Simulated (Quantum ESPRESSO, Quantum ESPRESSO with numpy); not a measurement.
# Strain and the band edges of KF (Carobbiite)

What does a small strain do to the gap and valleys of KF (Carobbiite)? The cell was relaxed beforehand at this level; its volume lies 4.0 % over that of the starting entry.

Calculated with Quantum ESPRESSO 7.5; DFT PBE, scalar-relativistic, plane waves, PseudoDojo stringent norm-conserving pseudopotentials.

Most raw output is cut from this account.

### Step 1. The starting structure

Symmetry: Fm-3m, No. 225, cubic system. Conventional cell: a = 5.415 Å, b = 5.415 Å, c = 5.415 Å, α = 90.00°, β = 90.00°, γ = 90.00°. Nearest to K lie 6 F at 2.71 Å. F has 6 K at 2.71 Å nearest. Farther neighbours and most contacts between anions are not listed.

As a file:

```cif
data_structure
_symmetry_space_group_name_H-M 'P 1'
_symmetry_Int_Tables_number 1
_cell_length_a 3.8287
_cell_length_b 3.8287
_cell_length_c 3.8287
_cell_angle_alpha 60.000
_cell_angle_beta 60.000
_cell_angle_gamma 60.000
_cell_volume 39.69
loop_
_atom_site_label
_atom_site_type_symbol
_atom_site_fract_x
_atom_site_fract_y
_atom_site_fract_z
_atom_site_occupancy
K1 K 0.00000 0.00000 0.00000 1
F2 F 0.50000 0.50000 0.50000 1
```

### Step 2. Ground state

The self-consistent density of the unstrained cell, on which its band runs build.

The input, scf.in:

```
&control
   calculation = 'scf'
   prefix = 'x'
   outdir = './tmp'
   pseudo_dir = './pseudo'
   tprnfor = .true.
   tstress = .true.
/
&system
   ibrav = 0
   nat = 2
   ntyp = 2
   ecutwfc = 84.0
   occupations = 'fixed'
   nbnd = 10
/
&electrons
   conv_thr = 1.0d-12
   mixing_beta = 0.7
   electron_maxstep = 100
/
ATOMIC_SPECIES
 K      39.0983  K.upf
 F      18.9984  F.upf
CELL_PARAMETERS angstrom
     0.000000000    2.707274737    2.707274737
     2.707274737    0.000000000    2.707274737
     2.707274737    2.707274737    0.000000000
ATOMIC_POSITIONS crystal
 K      0.000000000   0.000000000   0.000000000
 F      0.500000000   0.500000000   0.500000000
K_POINTS automatic
 6 6 6 0 0 0
```

Started as:

```sh
OMP_NUM_THREADS=1 mpirun -n 4 pw.x -nk 4 -in scf.in > scf.out
```

Run time: 4.9 s. Hardware: 4 MPI ranks of Arm Neoverse V1, shared host; peak memory 0.08 GiB.

Numbers from this step:

```
free energy                  : -1491.8570 eV
energy per atom              : -745.9285 eV
volume per atom              : 19.84 Å³
pressure                     : 0.018 GPa
gap on the ground-state mesh : 5.994 eV
```

At this level the gap is 5.99 eV on the k-mesh of the self-consistent run, which can miss the band edges.

### Step 3. Effective masses

Central differences along 13 directions give the curvature at each extremum. Two step lengths are used, which the caption names.

The input, bands.in:

```
&control
  verbosity = 'high'
   calculation = 'bands'
   prefix = 'x'
   outdir = './tmp'
   pseudo_dir = './pseudo'
/
&system
  nbnd = 16
   ibrav = 0
   nat = 2
   ntyp = 2
   ecutwfc = 84.0
   occupations = 'fixed'
/
&electrons
  diago_full_acc = .true.
  diago_thr_init = 1.0d-9
   conv_thr = 1.0d-12
   mixing_beta = 0.7
   electron_maxstep = 100
/
ATOMIC_SPECIES
 K      39.0983  K.upf
 F      18.9984  F.upf
CELL_PARAMETERS angstrom
     0.000000000    2.707274737    2.707274737
     2.707274737    0.000000000    2.707274737
     2.707274737    2.707274737    0.000000000
ATOMIC_POSITIONS crystal
 K      0.000000000   0.000000000   0.000000000
 F      0.500000000   0.500000000   0.500000000
K_POINTS crystal
 159
   0.000000000  0.000000000  0.000000000 1
   0.000000000  0.003447009  0.003447009 1
   0.003447009  0.000000000  0.003447009 1
   0.003447009  0.003447009  0.000000000 1
   0.002437404  0.002437404  0.004874807 1
  -0.002437404  0.002437404  0.000000000 1
   0.002437404  0.004874807  0.002437404 1
  -0.002437404  0.000000000  0.002437404 1
      [... 151 more points cut here ...]
```

Started as:

```sh
OMP_NUM_THREADS=1 mpirun -n 4 pw.x -nk 4 -in bands.in > bands.out
```

Elapsed: 40 s, on 4 MPI ranks; peak memory 0.09 GiB; 2.7 min of CPU time.

This step gave:

* gap: 5.994 eV
* least direct gap at the extrema: 5.994 eV

Principal masses from central differences at 0.008 and 0.03 1/Å; none where several bands meet, where no mass tensor could be fitted or where the gap at the point is too small for a parabola; 0.04 and 0.08 1/Å away from Γ, extrapolated to zero step, since the plane-wave count jumps with k. Band extrema:

```
      band  point  k1    k2    k3  valleys in the zone  degeneracy  E - E_VBM (eV)  direct gap there (eV)  m1 (m_e)  m2 (m_e)  m3 (m_e)  DOS mass of one valley (m_e)  conductivity mass (m_e)  non-parabolicity (1/eV)
conduction      Γ   0     0     0                    1           1           5.994                  5.994     0.552     0.552     0.552                         0.552                    0.552                        -
   valence      Γ   0     0     0                    1           3               0                  5.994         -         -         -                             -                        -                        -
   valence      X   0  -0.5  -0.5                    3           2         -0.0631                  8.257         -         -         -                             -                        -                        -
```

The refined gap is 5.994 eV, within a few meV of the value on the ground-state mesh. The valence top is threefold here, which spin–orbit coupling would split.

### Step 4. Ground state of the strained cell: uniform, +1 %

Uniform scaling of the cell gives the volume potentials and the stiffness against it.

The cell differs from the one that the last finished run ended in (a 3.829 → 3.867 Å, b 3.829 → 3.867 Å, c 3.829 → 3.867 Å).

Changes to scf.in since step 2:

```diff
@@ -17,3 +17,3 @@
 &electrons
-   conv_thr = 1.0d-12
+   conv_thr = 1.0d-10
    mixing_beta = 0.7
@@ -25,5 +25,5 @@
 CELL_PARAMETERS angstrom
-     0.000000000    2.707274737    2.707274737
-     2.707274737    0.000000000    2.707274737
-     2.707274737    2.707274737    0.000000000
+     0.000000000    2.734347484    2.734347484
+     2.734347484    0.000000000    2.734347484
+     2.734347484    2.734347484    0.000000000
 ATOMIC_POSITIONS crystal
```

Started as:

```sh
OMP_NUM_THREADS=1 mpirun -n 4 pw.x -nk 4 -in scf.in > scf.out
```

Run time: 5.5 s. Hardware: 4 MPI ranks; peak memory 0.39 GiB.

The run ends at a pressure of -0.79 GPa.

### Step 5. Strained cell: uniform, +1 %

The levels at the band extrema in this cell.

The input, bands.in:

```
&control
  verbosity = 'high'
   calculation = 'bands'
   prefix = 'x'
   outdir = './tmp'
   pseudo_dir = './pseudo'
/
&system
  nbnd = 16
   ibrav = 0
   nat = 2
   ntyp = 2
   ecutwfc = 84.0
   occupations = 'fixed'
/
&electrons
  diago_full_acc = .true.
  diago_thr_init = 1.0d-9
   conv_thr = 1.0d-10
   mixing_beta = 0.7
   electron_maxstep = 100
/
ATOMIC_SPECIES
 K      39.0983  K.upf
 F      18.9984  F.upf
CELL_PARAMETERS angstrom
     0.000000000    2.734347484    2.734347484
     2.734347484    0.000000000    2.734347484
     2.734347484    2.734347484    0.000000000
ATOMIC_POSITIONS crystal
 K      0.000000000   0.000000000   0.000000000
 F      0.500000000   0.500000000   0.500000000
K_POINTS crystal
 2
   0.000000000  0.000000000  0.000000000 1
   0.000000000  0.000000000  0.000000000 1
```

Started as:

```sh
OMP_NUM_THREADS=1 mpirun -n 4 pw.x -nk 4 -in bands.in > bands.out
```

The job ended after 1.7 s (4 MPI ranks; peak memory 0.39 GiB; 6.3 s of CPU time).

From the highest filled level of the list; bands 1 to 8 are filled. Levels at the listed points:

```
k1  k2  k3  band 6 (eV)  band 7 (eV)  band 8 (eV)  band 9 (eV)  band 10 (eV)  band 11 (eV)
 0   0   0            0            0            0        5.846         10.49         10.49
 0   0   0            0            0            0        5.846         10.49         10.49
```

### Step 6. Ground state of the strained cell: uniform, -1 %

The same strain reversed: the difference of the two runs gives the linear term.

The cell differs from the one that the last finished run ended in (a 3.867 → 3.790 Å, b 3.867 → 3.790 Å, c 3.867 → 3.790 Å).

Changes to scf.in since step 4:

```diff
@@ -25,5 +25,5 @@
 CELL_PARAMETERS angstrom
-     0.000000000    2.734347484    2.734347484
-     2.734347484    0.000000000    2.734347484
-     2.734347484    2.734347484    0.000000000
+     0.000000000    2.680201990    2.680201990
+     2.680201990    0.000000000    2.680201990
+     2.680201990    2.680201990    0.000000000
 ATOMIC_POSITIONS crystal
```

Started as:

```sh
OMP_NUM_THREADS=1 mpirun -n 4 pw.x -nk 4 -in scf.in > scf.out
```

Run time: 5.4 s. Hardware: 4 MPI ranks; peak memory 0.39 GiB.

The run ends at a pressure of 0.96 GPa.

### Step 7. Strained cell: uniform, -1 %

Changes to bands.in since step 5:

```diff
@@ -26,5 +26,5 @@
 CELL_PARAMETERS angstrom
-     0.000000000    2.734347484    2.734347484
-     2.734347484    0.000000000    2.734347484
-     2.734347484    2.734347484    0.000000000
+     0.000000000    2.680201990    2.680201990
+     2.680201990    0.000000000    2.680201990
+     2.680201990    2.680201990    0.000000000
 ATOMIC_POSITIONS crystal
```

Started as:

```sh
OMP_NUM_THREADS=1 mpirun -n 4 pw.x -nk 4 -in bands.in > bands.out
```

It took 1.4 s on 4 MPI ranks; peak memory 0.39 GiB; 5.3 s of CPU time.

From the highest filled level of the list; bands 1 to 8 are filled. Levels at the listed points:

```
k1  k2  k3  band 6 (eV)  band 7 (eV)  band 8 (eV)  band 9 (eV)  band 10 (eV)  band 11 (eV)
 0   0   0            0            0            0        6.149         10.67         10.67
 0   0   0            0            0            0        6.149         10.67         10.67
```

### Step 8. Ground state of the strained cell: along z, +1 %

A stretch along z lowers the symmetry: it can split degenerate edges and shift valleys on the z axis against those on x and y.

The cell differs from the one that the last finished run ended in (a 3.790 → 3.848 Å, b 3.790 → 3.848 Å, c 3.790 → 3.829 Å, γ 60.0 → 59.7°).

Changes to scf.in since step 6:

```diff
@@ -25,5 +25,5 @@
 CELL_PARAMETERS angstrom
-     0.000000000    2.680201990    2.680201990
-     2.680201990    0.000000000    2.680201990
-     2.680201990    2.680201990    0.000000000
+     0.000000000    2.707274737    2.734347484
+     2.707274737    0.000000000    2.734347484
+     2.707274737    2.707274737    0.000000000
 ATOMIC_POSITIONS crystal
```

Started as:

```sh
OMP_NUM_THREADS=1 mpirun -n 4 pw.x -nk 4 -in scf.in > scf.out
```

It took 8.2 s on 4 MPI ranks; peak memory 0.39 GiB; 33 s of CPU time.

The run ends at a pressure of -0.26 GPa.

### Step 9. Strained cell: along z, +1 %

Changes to bands.in since step 7:

```diff
@@ -26,5 +26,5 @@
 CELL_PARAMETERS angstrom
-     0.000000000    2.680201990    2.680201990
-     2.680201990    0.000000000    2.680201990
-     2.680201990    2.680201990    0.000000000
+     0.000000000    2.707274737    2.734347484
+     2.707274737    0.000000000    2.734347484
+     2.707274737    2.707274737    0.000000000
 ATOMIC_POSITIONS crystal
```

Started as:

```sh
OMP_NUM_THREADS=1 mpirun -n 4 pw.x -nk 4 -in bands.in > bands.out
```

Elapsed: 1.7 s, on 4 MPI ranks; peak memory 0.39 GiB.

From the highest filled level of the list; bands 1 to 8 are filled. Levels at the listed points:

```
k1  k2  k3  band 6 (eV)  band 7 (eV)  band 8 (eV)  band 9 (eV)  band 10 (eV)  band 11 (eV)
 0   0   0      -0.0114            0            0         5.94         10.51         10.56
 0   0   0      -0.0114            0            0         5.94         10.51         10.56
```

### Step 10. Ground state of the strained cell: along z, -1 %

The cell differs from the one that the last finished run ended in (a 3.848 → 3.810 Å, b 3.848 → 3.810 Å, α 60.2 → 59.8°, β 60.2 → 59.8°, γ 59.7 → 60.3°).

Changes to scf.in since step 8:

```diff
@@ -25,4 +25,4 @@
 CELL_PARAMETERS angstrom
-     0.000000000    2.707274737    2.734347484
-     2.707274737    0.000000000    2.734347484
+     0.000000000    2.707274737    2.680201990
+     2.707274737    0.000000000    2.680201990
      2.707274737    2.707274737    0.000000000
```

Started as:

```sh
OMP_NUM_THREADS=1 mpirun -n 4 pw.x -nk 4 -in scf.in > scf.out
```

The job ended after 8.3 s (4 MPI ranks; peak memory 0.39 GiB; 33 s of CPU time).

The run ends at a pressure of 0.33 GPa.

### Step 11. Strained cell: along z, -1 %

Changes to bands.in since step 9:

```diff
@@ -26,4 +26,4 @@
 CELL_PARAMETERS angstrom
-     0.000000000    2.707274737    2.734347484
-     2.707274737    0.000000000    2.734347484
+     0.000000000    2.707274737    2.680201990
+     2.707274737    0.000000000    2.680201990
      2.707274737    2.707274737    0.000000000
```

Started as:

```sh
OMP_NUM_THREADS=1 mpirun -n 4 pw.x -nk 4 -in bands.in > bands.out
```

It took 1.6 s on 4 MPI ranks; peak memory 0.39 GiB; 5.9 s of CPU time.

From the highest filled level of the list; bands 1 to 8 are filled. Levels at the listed points:

```
k1  k2  k3  band 6 (eV)  band 7 (eV)  band 8 (eV)  band 9 (eV)  band 10 (eV)  band 11 (eV)
 0   0   0      -0.0132      -0.0132            0        6.036         10.58         10.58
 0   0   0      -0.0132      -0.0132            0        6.036         10.58         10.58
```

### Step 12. Ground state of the strained cell: shear along [111], +1 %

A shear along [111] gives the trigonal potential and C44.

The cell differs from the one that the last finished run ended in (a 3.810 → 3.867 Å, b 3.810 → 3.867 Å, c 3.829 → 3.867 Å, α 59.8 → 58.7°, β 59.8 → 58.7°, γ 60.3 → 58.7°).

Changes to scf.in since step 10:

```diff
@@ -25,5 +25,5 @@
 CELL_PARAMETERS angstrom
-     0.000000000    2.707274737    2.680201990
-     2.707274737    0.000000000    2.680201990
-     2.707274737    2.707274737    0.000000000
+     0.054145495    2.734347484    2.734347484
+     2.734347484    0.054145495    2.734347484
+     2.734347484    2.734347484    0.054145495
 ATOMIC_POSITIONS crystal
```

Started as:

```sh
OMP_NUM_THREADS=1 mpirun -n 4 pw.x -nk 4 -in scf.in > scf.out
```

Wall time 8.2 s (4 MPI ranks); peak memory 0.39 GiB; 33 s of CPU time.

The run ends at a pressure of 0.01 GPa.

### Step 13. Strained cell: shear along [111], +1 %

Changes to bands.in since step 11:

```diff
@@ -26,5 +26,5 @@
 CELL_PARAMETERS angstrom
-     0.000000000    2.707274737    2.680201990
-     2.707274737    0.000000000    2.680201990
-     2.707274737    2.707274737    0.000000000
+     0.054145495    2.734347484    2.734347484
+     2.734347484    0.054145495    2.734347484
+     2.734347484    2.734347484    0.054145495
 ATOMIC_POSITIONS crystal
```

Started as:

```sh
OMP_NUM_THREADS=1 mpirun -n 4 pw.x -nk 4 -in bands.in > bands.out
```

Elapsed: 1.5 s, on 4 MPI ranks; peak memory 0.39 GiB.

From the highest filled level of the list; bands 1 to 8 are filled. Levels at the listed points:

```
k1  k2  k3  band 6 (eV)  band 7 (eV)  band 8 (eV)  band 9 (eV)  band 10 (eV)  band 11 (eV)
 0   0   0      -0.0312            0            0        5.981         10.38         10.65
 0   0   0      -0.0312            0            0        5.981         10.38         10.65
```

### Step 14. Ground state of the strained cell: shear along [111], -1 %

The opposite sign, so that central differences cancel the even orders.

The cell differs from the one that the last finished run ended in (a 3.867 → 3.791 Å, b 3.867 → 3.791 Å, c 3.867 → 3.791 Å, α 58.7 → 61.3°, β 58.7 → 61.3°, γ 58.7 → 61.3°).

Changes to scf.in since step 12:

```diff
@@ -25,5 +25,5 @@
 CELL_PARAMETERS angstrom
-     0.054145495    2.734347484    2.734347484
-     2.734347484    0.054145495    2.734347484
-     2.734347484    2.734347484    0.054145495
+    -0.054145495    2.680201990    2.680201990
+     2.680201990   -0.054145495    2.680201990
+     2.680201990    2.680201990   -0.054145495
 ATOMIC_POSITIONS crystal
```

Started as:

```sh
OMP_NUM_THREADS=1 mpirun -n 4 pw.x -nk 4 -in scf.in > scf.out
```

The job ended after 8.2 s (4 MPI ranks; peak memory 0.39 GiB; 32 s of CPU time).

The run ends at a pressure of 0.01 GPa.

### Step 15. Strained cell: shear along [111], -1 %

Changes to bands.in since step 13:

```diff
@@ -26,5 +26,5 @@
 CELL_PARAMETERS angstrom
-     0.054145495    2.734347484    2.734347484
-     2.734347484    0.054145495    2.734347484
-     2.734347484    2.734347484    0.054145495
+    -0.054145495    2.680201990    2.680201990
+     2.680201990   -0.054145495    2.680201990
+     2.680201990    2.680201990   -0.054145495
 ATOMIC_POSITIONS crystal
```

Started as:

```sh
OMP_NUM_THREADS=1 mpirun -n 4 pw.x -nk 4 -in bands.in > bands.out
```

Run time: 1.5 s. Hardware: 4 MPI ranks; peak memory 0.39 GiB; 5.7 s of CPU time.

From the highest filled level of the list; bands 1 to 8 are filled. Levels at the listed points:

```
k1  k2  k3  band 6 (eV)  band 7 (eV)  band 8 (eV)  band 9 (eV)  band 10 (eV)  band 11 (eV)
 0   0   0      -0.0289      -0.0289            0        5.972         10.46         10.46
 0   0   0      -0.0289      -0.0289            0        5.972         10.46         10.46
```

### Step 16. Deformation potentials

Levels of different cells share no zero. Differences between bands need none; single edges are taken against the potential at the nuclei and a deep semicore band.

This step: DFT PBE, scalar-relativistic, plane waves, PseudoDojo stringent norm-conserving pseudopotentials (Quantum ESPRESSO with numpy post-processing).

Numbers from this step:

* bulk modulus: 29.3 GPa
* conduction volume potential: -1.767 eV, from the deepest semicore band
* valence volume potential: 3.283 eV, from the deepest semicore band
* C11: 59.4 GPa
* C12: 14.2 GPa
* C44: 13.7 GPa
* shear deformation potential b: -0.41 eV (Bir-Pikus, valence band at Γ)
* shear deformation potential d: -0.578 eV (Bir-Pikus, valence band at Γ)
* effective acoustic potentials: 1.77, 3.43 eV, electrons and holes, as the scattering model takes them: the volume part, with a shear part where a uniaxial potential or b and d were obtained; below cubic symmetry the r.m.s. over the strain directions that were run, each counted once
* volume deformation potential of the gap: -5.05 eV, dE_gap/dlnV
* pressure coefficient of the gap: 172.5 meV/GPa

Central differences at +-0.01; hydro per unit volume strain; trig: xy = yz = xz; mean over a degenerate set; potential at the nuclei: smooth potential under a Gaussian of 0.2 Å, mean over atoms; neither reference gives absolute potentials. Deformation, by row:

```
strain        band  point  kx (Å⁻¹)  ky (Å⁻¹)  kz (Å⁻¹)  dE/d(strain), from the electrostatic potential at the nuclei (eV)  the same from the deepest semicore band (eV)  lowest branch less the mean (eV)  highest branch less the mean (eV)
 hydro  conduction      Γ         0         0         0                                                              -3.15                                        -1.767                                 -                                  -
 hydro     valence      Γ         0         0         0                                                                1.9                                         3.283                                 0                                  0
    zz  conduction      Γ         0         0         0                                                             -3.145                                        -1.762                                 -                                  -
    zz     valence      Γ         0         0         0                                                              1.902                                         3.285                            -0.819                               0.41
  trig  conduction      Γ         0         0         0                                                             -0.006                                        -0.003                                 -                                  -
  trig     valence      Γ         0         0         0                                                              0.008                                         0.011                            -2.003                              1.002
```

One per cent more volume, by uniform scaling, moves the gap of 5.99 eV by -50 meV.

### Step 17. What came out

| Item | Value |
| --- | --- |
| bulk modulus | 29.3 GPa |
| conduction volume potential | -1.767 eV, from the deepest semicore band |
| valence volume potential | 3.283 eV, from the deepest semicore band |
| C11 | 59.4 GPa |
| C12 | 14.2 GPa |
| C44 | 13.7 GPa |
| shear deformation potential b | -0.41 eV (Bir-Pikus, valence band at Γ) |
| shear deformation potential d | -0.578 eV (Bir-Pikus, valence band at Γ) |
| effective acoustic potentials | 1.77, 3.43 eV, electrons and holes, as the scattering model takes them: the volume part, with a shear part where a uniaxial potential or b and d were obtained; below cubic symmetry the r.m.s. over the strain directions that were run, each counted once |
| volume deformation potential of the gap | -5.05 eV, dE_gap/dlnV |
| pressure coefficient of the gap | 172.5 meV/GPa |

**Reading.** The gap changes by -5.05 eV per unit of uniform volume strain, and by 172 meV per GPa of hydrostatic pressure. Uniform shrinking of the cell opens the gap. Differences between bands need no reference. Shifts of a single edge depend on the reference, and neither one used here is absolute. Without spin–orbit coupling the valence top is threefold; the coupling would split off one band and change the heavy-hole masses.

[Launcher and loader lines and one remark on files are left out of these logs.]

[Logs are printed without paths, hosts, clocks, repeated set-up lines and the standing remarks that a program may print on its own settings, such as how far it seeks lower states.]

[Hosts, paths, dates, database ids (printed as entryN), source tags and the programs' standing remarks are cut or masked in the printed files.]
